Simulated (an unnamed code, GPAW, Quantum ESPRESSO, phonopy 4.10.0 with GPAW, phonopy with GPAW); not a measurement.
# GaAs: heat capacity C_V against temperature, fitted and tested on a withheld row

System: GaAs, 1 Ga and 1 As in the cell, space group F-43m. Cell as run: a = 3.983, b = 3.983, c = 3.983 Å, angles 60.0, 60.0, 60.0°, 2 atoms.

Method: DFT LDA, scalar-relativistic, plane waves, GPAW PAW setups (phonopy 4.10.0 with GPAW 26.7.0). Settings shared by all rows: cutoff 400 eV, smearing width 0.01 eV, 6×6×6 k-mesh, own relaxed cell on, 2×2×2 supercell, displacement 0.01 Å, n displaced cells 2. These are harmonic frequencies at zero temperature: anharmonic shifts and linewidths and thermal expansion are left out. The q mesh stands for a supercell only 8.0 Å across, so branches between the solved wavevectors are rough.

Harmonic thermodynamic functions per atom, summed by phonopy over a mesh off the zone centre; melting is ignored.

Results; the value marked ? is withheld:

```tsv
temperature (K)	heat capacity C_V (J/mol-atom/K)
0	0.00
50	6.93
100	14.38
200	21.13
300	23.10
400	23.88
500	24.25
600	?
700	24.59
800	24.67
900	24.73
1000	24.77
```

**Question.** Fit the rows given and predict the heat capacity C_V at temperature = 600 K.

**Law.** At high temperature the harmonic heat capacity approaches 3R as C_V = 3R (1 − Θ²/20T² + b/T⁴), a parabola in 1/T², with Θ the second-moment Debye temperature. Only rows above 0.85 × 3R are used. In symbols, C_V = c0 + c1 w + c2 w², w = 10⁴/T², with heat capacity C_V in J/mol-atom/K.

**Fit.** Least squares on 7 rows gives c0 = 24.946, c1 = -17.717 and c2 = 9.9578.

```tsv
temperature (K)	w	computed	fit	computed − fit
300	0.11111	23.10	23.100	0.000
400	0.0625	23.88	23.878	0.002
500	0.04	24.25	24.253	-0.003
700	0.020408	24.59	24.589	0.001
800	0.015625	24.67	24.672	-0.002
900	0.012346	24.73	24.729	0.001
1000	0.01	24.77	24.770	0.000
```

The intercept, 24.95, stands against 3R = 24.94 J/(mol K). From the linear term, Θ = √(−20 × 10⁴ c1 / c0) = 377 K.

**Prediction.** At temperature = 600 K, w = 0.027778, so the law predicts 24.462 J/mol-atom/K. The computed value is 24.46 J/mol-atom/K, within one unit of its last digit of the prediction. The row lies between fitted rows, so this is an interpolation. The miss is of the size of the rounding of the printed values.

Run time: 8.3 min on 4 MPI ranks of Arm Neoverse N1, shared host (GPAW, forces on displaced supercells, LDA, GaAs, 2 atoms in the unit cell, k-mesh 6×6×6, supercell 2×2×2).

[Host names and launcher messages were left out of these logs when they were recorded.]

[Logs are printed without paths, hosts, clocks, repeated set-up lines and the standing remarks that a program may print on its own settings, such as how far it seeks lower states.]

[Hosts, paths, dates, database ids (printed as entryN), source tags and the programs' standing remarks are cut or masked in the printed files.]

[This study's Quantum ESPRESSO runs used version 7.5.]
